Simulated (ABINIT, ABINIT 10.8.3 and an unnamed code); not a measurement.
## MgO (P6_3/mmc): one GW calculation in two programs

Wanted: a cross-check of GW on MgO (P6_3/mmc) between programs and kinds of potentials.

Program: ABINIT 10.8.3 and the unnamed code. Level of theory: LDA and many-body steps on it, plane waves. Results are calculated unless marked as measured.

## (1) Starting point

Symmetry: P6_3/mmc, No. 194, hexagonal system. Conventional cell: a = 3.486 Å, b = 3.486 Å, c = 4.178 Å, α = 90.00°, β = 90.00°, γ = 120.00°. Nearest to Mg lie 5 O at 2.01 to 2.09 Å. Nearest to O lie 5 Mg at 2.01 to 2.09 Å. Farther neighbours and most contacts between anions are not listed.

Structure file:

```cif
data_structure
_symmetry_space_group_name_H-M 'P 1'
_symmetry_Int_Tables_number 1
_cell_length_a 3.4864
_cell_length_b 3.4864
_cell_length_c 4.1780
_cell_angle_alpha 90.000
_cell_angle_beta 90.000
_cell_angle_gamma 120.000
_cell_volume 43.98
loop_
_atom_site_label
_atom_site_type_symbol
_atom_site_fract_x
_atom_site_fract_y
_atom_site_fract_z
_atom_site_occupancy
Mg1 Mg 0.66667 0.33333 0.75000 1
Mg2 Mg 0.33333 0.66667 0.25000 1
O3 O 0.66667 0.33333 0.25000 1
O4 O 0.33333 0.66667 0.75000 1
```

The cell and positions are those that the Materials Project relaxed with its own functionals (PBE, PBE+U or r2SCAN), kept fixed. This is not the form that MgO usually takes at ambient conditions.

## (2) Empty states on the mesh, 3×3×4 mesh, 95 bands

This step: ABINIT 10.8.3; DFT, LDA, plane waves, norm-conserving pseudopotentials.

The sums over transitions need many empty states on a uniform mesh; this step solves for them.

Input file run.abi:

```
acell 3*1.0 Angstrom
rprim 
  3.486377862706 0.000000000024 0.000000000000
  -1.743188931373 3.019291796283 0.000000000000
  0.000000000000 0.000000000000 4.178041220000
ntypat 2
znucl 12 8
natom 4
typat 1 1 2 2
xred 
  0.666666666667 0.333333333333 0.750000000000
  0.333333333333 0.666666666667 0.250000000000
  0.666666666667 0.333333333333 0.250000000000
  0.333333333333 0.666666666667 0.750000000000
pp_dirpath "pseudos"
pseudos "Mg.upf, O.upf"
ecut 38
ngkpt 3 3 4
nshiftk 1
shiftk 0 0 0
kptopt 1
chksymbreak 0
irdden 1
istwfk *1
nband 95
prtvol 0
optdriver 6
gwr_task "HDIAGO"
paral_kgb 0
occopt 1
indata_prefix "in"
outdata_prefix "out"
tmpdata_prefix "tmp"
```

The run is started by

```console
> OMP_NUM_THREADS=1 mpirun -n 4 abinit run.abi > log
```

Output:

```text
.Version 10.8.3 of ABINIT. v10.8.2 released Aug 2026.

 Symmetries : space group P6_3/m m c (#194); Bravais hP (primitive hexag.)
[... echo of the input left out ...]
== DATASET  1 ==================================================================
-   mpi_nproc: 4, omp_nthreads: 1 (-1 if OMP is not activated)

--- !DatasetInfo
iteration_state: {dtset: 1, }
dimensions: {natom: 4, nkpt: 9, mband: 95, nsppol: 1, nspinor: 1, nspden: 1, mpw: 3333, }
cutoff_energies: {ecut:  38.0, pawecutdg:  -1.0, }
[...]
Direct band gap semiconductor
 Fundamental gap:     3.366 (eV)
   VBM:     2.920 (eV) at k: [ 0.0000E+00,  0.0000E+00,  0.0000E+00]
   CBM:     6.286 (eV) at k: [ 0.0000E+00,  0.0000E+00,  0.0000E+00]
 Direct gap:         3.366 (eV) at k: [ 0.0000E+00,  0.0000E+00,  0.0000E+00]

== END DATASET(S) ==============================================================
================================================================================

 -outvars: echo values of variables after computation  --------
           etotal      0.0000000000E+00
            nband          95
             nkpt           9
          spgroup         194
 [... the other variables as echoed above ...]

 Calculation completed.
```

Elapsed: 80 s, on 4 MPI ranks of Arm Neoverse V1, shared host; peak memory 2.6 GiB.

This step gave:

* gap: 3.366 eV
* k of the valence top: 0, 0, 0
* k of the conduction bottom: 0, 0, 0
* least direct gap: 3.366 eV
* k points computed: 9
* lowest point of the top converged band, above the valence top: 69.3419 eV

On this mesh the gap is 3.366 eV.

The density comes from a self-consistent run that is not shown.

## (3) Screening, 3×3×4 mesh, 45 bands, screening to 114.3 eV

The RPA dielectric matrix is built and inverted for each q.

This step: RPA screening on LDA, plane waves, norm-conserving pseudopotentials.

Changes to run.abi since step 2:

```diff
@@ -22,10 +22,11 @@
 chksymbreak 0
-irdden 1
 istwfk *1
-nband 95
-prtvol 0
-optdriver 6
-gwr_task "HDIAGO"
-paral_kgb 0
 occopt 1
+irdwfk 1
+optdriver 3
+nband 45
+ecuteps 4.2
+inclvkb 2
+awtr 1
+symchi 1
 indata_prefix "in"
```

Output:

```text
.Version 10.8.3 of ABINIT. v10.8.2 released Aug 2026.

 Symmetries : space group P6_3/m m c (#194); Bravais hP (primitive hexag.)
[... echo of the input left out ...]
== DATASET  1 ==================================================================
-   mpi_nproc: 4, omp_nthreads: 1 (-1 if OMP is not activated)

--- !DatasetInfo
iteration_state: {dtset: 1, }
dimensions: {natom: 4, nkpt: 9, mband: 45, nsppol: 1, nspinor: 1, nspden: 1, mpw: 3333, }
cutoff_energies: {ecut:  38.0, pawecutdg:  -1.0, }
electrons: {nelect:   3.20000000E+01, charge:   0.00000000E+00, occopt:   1.00000000E+00, tsmear:   1.00000000E-02, }

 SCREENING: Calculation of the susceptibility and dielectric matrices

 Based on a program developped by R.W. Godby, V. Olevano, G. Onida, and L. Reining.
 Incorporated in ABINIT by V. Olevano, G.-M. Rignanese, and M. Torrent.
.Using double precision arithmetic ; gwpc =  8

[... cell and pseudopotentials left out ...]
--------------------------------------------------------------------------------

 ==== K-mesh for the wavefunctions ====
 Number of points in the irreducible wedge :     9
[... list of points left out ...]
 Together with 24 symmetry operations and time-reversal symmetry
 yields    36 points in the full Brillouin Zone.

 ==== Q-mesh for the screening function ====
 Number of points in the irreducible wedge :     9
[... list of points left out ...]
 Together with 24 symmetry operations and time-reversal symmetry
 yields    36 points in the full Brillouin Zone.

 setmesh: FFT mesh size selected  =    24x   24x   30
          total number of points  =        17280

 vcoul_init : cutoff-mode = AUXILIARY_FUNCTION
 q-points for optical limit:   1
     1)      0.000010    0.000020    0.000030

- screening: taking advantage of time-reversal symmetry
- Maximum band index for partially occupied states nbvw = 16
- Remaining bands to be divided among processors   nbcw = 29
- Number of bands treated by each node ~7

 Number of electrons calculated from density =   32.0000; Expected =   32.0000
 average of density, n =  0.107820
 r_s =    1.3034
 omega_plasma =   31.6742 [eV]

 calculating chi0 at frequencies [eV] :
  1    0.000000E+00    0.000000E+00
  2    0.000000E+00    3.167424E+01

--------------------------------------------------------------------------------
  q-point number  1        q = ( 0.000000, 0.000000, 0.000000) [r.l.u.]
--------------------------------------------------------------------------------
[... chi0 elements left out ...]
 For q-point:  0.000010 0.000020 0.000030
  dielectric constant =   2.9814
  dielectric constant without local fields =   3.1878

  Average fulfillment of the sum rule on Im[epsilon] for q-point    1 :     26.77  [%]
[... wings left out ...]
  q-point number  2        q = ( 0.333333, 0.000000, 0.000000) [r.l.u.]
--------------------------------------------------------------------------------
[... chi0 elements left out ...]
  Average fulfillment of the sum rule on Im[epsilon] for q-point    2 :     36.00  [%]

 [... 7 further q-points ...]
```

Elapsed: 9.5 s, on 4 MPI ranks; peak memory 0.58 GiB.

This step gave:

| Property | Result |
| --- | --- |
| ε∞ with local fields, on this mesh, along the program's q direction | 2.981 |
| the same without local fields | 3.188 |
| plasma frequency | 31.67 eV |
| plane waves in the screening matrix | 109 |

Local fields lower ε∞ by 6 %. On a Γ-centred mesh this coarse the value itself is usually too large, while a short band sum pulls it down.

## (4) ABINIT, norm-conserving, Godby-Needs plasmon pole

The self-energy is evaluated for the states that the input lists, and the levels follow from it, in one-shot runs by the linearised quasiparticle equation.

This step: G0W0 on LDA, plane waves, norm-conserving pseudopotentials.

Changes to run.abi since step 3:

```diff
@@ -25,8 +25,15 @@
 irdwfk 1
-optdriver 3
+optdriver 4
 nband 45
+gwcalctyp 0
+ecutsigx 38
+symsigma 1
+nkptgw 1
+kptgw 
+  0.0000000000 0.0000000000 0.0000000000
+bdgw 
+  14 18
 ecuteps 4.2
-inclvkb 2
-awtr 1
-symchi 1
+irdscr 1
+ppmodel 1
 indata_prefix "in"
```

Output:

```text
.Version 10.8.3 of ABINIT. v10.8.2 released Aug 2026.

 Symmetries : space group P6_3/m m c (#194); Bravais hP (primitive hexag.)
[... echo of the input left out ...]
== DATASET  1 ==================================================================
-   mpi_nproc: 4, omp_nthreads: 1 (-1 if OMP is not activated)

--- !DatasetInfo
iteration_state: {dtset: 1, }
dimensions: {natom: 4, nkpt: 9, mband: 45, nsppol: 1, nspinor: 1, nspden: 1, mpw: 3333, }
cutoff_energies: {ecut:  38.0, pawecutdg:  -1.0, }
electrons: {nelect:   3.20000000E+01, charge:   0.00000000E+00, occopt:   1.00000000E+00, tsmear:   1.00000000E-02, }

 SIGMA: Calculation of the GW corrections

 Based on a program developped by R.W. Godby, V. Olevano, G. Onida, and L. Reining.
 Incorporated in ABINIT by V. Olevano, G.-M. Rignanese, and M. Torrent.
.Using double precision arithmetic ; gwpc =  8

[... cell and pseudopotentials left out ...]
--------------------------------------------------------------------------------

 ==== K-mesh for the wavefunctions ====
 Number of points in the irreducible wedge :     9
[... list of points left out ...]
 Together with 24 symmetry operations and time-reversal symmetry
 yields    36 points in the full Brillouin Zone.

 ==== Q-mesh for screening function ====
 Number of points in the irreducible wedge :     9
[... list of points left out ...]
 Together with 24 symmetry operations and time-reversal symmetry
 yields    36 points in the full Brillouin Zone.

 vcoul_init : cutoff-mode = AUXILIARY_FUNCTION
 q-points for optical limit:   1
     1)      0.000010    0.000020    0.000030
 setmesh: FFT mesh size selected  =    36x   36x   48
          total number of points  =        62208

 Number of electrons calculated from density =   32.0000; Expected =   32.0000
 average of density, n =  0.107820
 r_s =    1.3034
 omega_plasma =   31.6742 [eV]

 === KS Band Gaps ===
  >>>> For spin  1
   Minimum direct gap =   3.3664 [eV], located at k-point      :   0.0000  0.0000  0.0000
   Fundamental gap    =   3.3664 [eV], Top of valence bands at :   0.0000  0.0000  0.0000
                                       Bottom of conduction at :   0.0000  0.0000  0.0000
 SIGMA fundamental parameters:
 PLASMON POLE MODEL  1
 number of plane-waves for SigmaX                 3327
 number of plane-waves for SigmaC and W            109
 number of plane-waves for wavefunctions          3327
 number of bands                                    45
 number of independent spin polarizations            1
 number of spinorial components                      1
 number of k-points in IBZ                           9
 number of q-points in IBZ                           9
 number of symmetry operations                      24
 number of k-points in BZ                           36
 number of q-points in BZ                           36
 number of frequencies for dSigma/dE                 9
 frequency step for dSigma/dE [eV]                0.25
 number of omega for Sigma on real axis              0
 max omega for Sigma on real axis  [eV]           0.00
 zcut for avoiding poles [eV]                     0.10

 EPSILON^-1 parameters (SCR file):
 dimension of the eps^-1 matrix on file            109
 dimension of the eps^-1 matrix used               109
 number of plane-waves for wavefunctions          3327
 number of bands                                    45
 number of q-points in IBZ                           9
 number of frequencies                               2
 number of real frequencies                          1
 number of imag frequencies                          1

 matrix elements of self-energy operator (all in [eV])

 Perturbative Calculation

--- !SelfEnergy_ee
iteration_state: {dtset: 1, }
kpoint     : [   0.000,    0.000,    0.000, ]
spin       : 1
KS_gap     :    3.366
QP_gap     :    5.530
Delta_QP_KS:    2.163
data: !SigmaeeData |
     Band     E0 <VxcDFT>   SigX SigC(E0)      Z dSigC/dE  Sig(E)    E-E0       E
       14   2.123 -18.920 -24.451   4.478   0.801  -0.249 -19.763  -0.843   1.280
       15   2.123 -18.920 -24.451   4.478   0.801  -0.249 -19.763  -0.843   1.280
       16   2.920 -19.927 -25.206   4.413   0.804  -0.244 -20.623  -0.696   2.224
       17   6.286 -11.373  -6.894  -2.773   0.859  -0.164  -9.907   1.467   7.753
       18  12.186 -10.863  -5.032  -3.418   0.865  -0.156  -8.776   2.086  14.273

== END DATASET(S) ==============================================================
================================================================================

 -outvars: echo values of variables after computation  --------
           etotal      0.0000000000E+00
            nband          45
             nkpt           9
          spgroup         194
 [... the other variables as echoed above ...]

 Calculation completed.
```

It took 2.7 s on 4 MPI ranks; peak memory 0.15 GiB.

Numbers from this step:

* G0W0 gap on the points computed: 5.529 eV
* starting gap on the mesh: 3.366 eV
* k of the valence top: 0, 0, 0
* k of the conduction bottom: 0, 0, 0
* Z at the valence top: 0.804
* Z at the conduction bottom: 0.859
* least direct G0W0 gap on the computed points: 5.529 eV

The gap on the mesh goes from 3.37 eV to 5.53 eV, a correction of +2.16 eV.

## (5) Screening, 3×3×4 mesh, 45 bands, screening to 114.3 eV

This step: RPA screening on LDA, plane waves, norm-conserving pseudopotentials.

Changes to run.abi since step 4:

```diff
@@ -25,15 +25,14 @@
 irdwfk 1
-optdriver 4
+optdriver 3
 nband 45
-gwcalctyp 0
-ecutsigx 38
-symsigma 1
-nkptgw 1
-kptgw 
-  0.0000000000 0.0000000000 0.0000000000
-bdgw 
-  14 18
 ecuteps 4.2
-irdscr 1
-ppmodel 1
+inclvkb 2
+awtr 1
+symchi 1
+gwcalctyp 2
+nfreqre 16
+freqremax 40 eV
+nfreqim 8
+spmeth 1
+nomegasf 120
 indata_prefix "in"
```

Output:

```text
.Version 10.8.3 of ABINIT. v10.8.2 released Aug 2026.

 Symmetries : space group P6_3/m m c (#194); Bravais hP (primitive hexag.)
[... echo of the input left out ...]
== DATASET  1 ==================================================================
-   mpi_nproc: 4, omp_nthreads: 1 (-1 if OMP is not activated)

--- !DatasetInfo
iteration_state: {dtset: 1, }
dimensions: {natom: 4, nkpt: 9, mband: 45, nsppol: 1, nspinor: 1, nspden: 1, mpw: 3333, }
cutoff_energies: {ecut:  38.0, pawecutdg:  -1.0, }
electrons: {nelect:   3.20000000E+01, charge:   0.00000000E+00, occopt:   1.00000000E+00, tsmear:   1.00000000E-02, }

 SCREENING: Calculation of the susceptibility and dielectric matrices

 Based on a program developped by R.W. Godby, V. Olevano, G. Onida, and L. Reining.
 Incorporated in ABINIT by V. Olevano, G.-M. Rignanese, and M. Torrent.
.Using double precision arithmetic ; gwpc =  8

[... cell and pseudopotentials left out ...]
--------------------------------------------------------------------------------

 ==== K-mesh for the wavefunctions ====
 Number of points in the irreducible wedge :     9
[... list of points left out ...]
 Together with 24 symmetry operations and time-reversal symmetry
 yields    36 points in the full Brillouin Zone.

 ==== Q-mesh for the screening function ====
 Number of points in the irreducible wedge :     9
[... list of points left out ...]
 Together with 24 symmetry operations and time-reversal symmetry
 yields    36 points in the full Brillouin Zone.

 setmesh: FFT mesh size selected  =    24x   24x   30
          total number of points  =        17280

 vcoul_init : cutoff-mode = AUXILIARY_FUNCTION
 q-points for optical limit:   1
     1)      0.000010    0.000020    0.000030

- screening: taking advantage of time-reversal symmetry
- Maximum band index for partially occupied states nbvw = 16
- Remaining bands to be divided among processors   nbcw = 29
- Number of bands treated by each node ~7

 Number of electrons calculated from density =   32.0000; Expected =   32.0000
 average of density, n =  0.107820
 r_s =    1.3034
 omega_plasma =   31.6742 [eV]

 calculating chi0 at frequencies [eV] :
  1    0.000000E+00    0.000000E+00
  2    2.666667E+00    0.000000E+00
  3    5.333333E+00    0.000000E+00
[...]
23    0.000000E+00    8.066877E+01
 24    0.000000E+00    1.135825E+02

--------------------------------------------------------------------------------
  q-point number  1        q = ( 0.000000, 0.000000, 0.000000) [r.l.u.]
--------------------------------------------------------------------------------
[... chi0 elements left out ...]
  [... further frequencies ...]

 No. of calculated frequencies >  15, stop printing
 For q-point:  0.000010 0.000020 0.000030
  dielectric constant =   2.9949
  dielectric constant without local fields =   3.2024

  Average fulfillment of the sum rule on Im[epsilon] for q-point    1 :     26.77  [%]
[... wings left out ...]
  q-point number  2        q = ( 0.333333, 0.000000, 0.000000) [r.l.u.]
--------------------------------------------------------------------------------
[... chi0 elements left out ...]
  [... further frequencies ...]

 No. of calculated frequencies >  15, stop printing
  Average fulfillment of the sum rule on Im[epsilon] for q-point    2 :     36.00  [%]

 [... 7 further q-points ...]
```

Elapsed: 11 s, on 4 MPI ranks; peak memory 0.67 GiB; 44 s of CPU time.

This step gave:

```
ε∞ with local fields, on this mesh, along the program's q direction : 2.995
the same without local fields                                       : 3.202
plasma frequency                                                    : 31.67 eV
plane waves in the screening matrix                                 : 109
```

[end of part 1 of 2]

[Paths, hosts, dates, memory and timing lines, banners, echoed tables and standing remarks are left out of the program output.]

[Logs are printed without paths, hosts, clocks, repeated set-up lines and the standing remarks that a program may print on its own settings, such as how far it seeks lower states.]

[Runs of the session that timed out or met a known fault of the program may be left out.]

[Hosts, paths, dates, database ids (printed as entryN), source tags and the programs' standing remarks are cut or masked in the printed files.]

[G0W0 gaps are taken among the corrected bands and points alone; a level outside them can change the order at an edge.]

[Where the unnamed code stands beside ABINIT at settings called matched, ABINIT's density can come from a denser mesh and the files from another edition; pairs whose starting gaps differed by over 0.03 eV were left out, so agreement reads better than it is.]
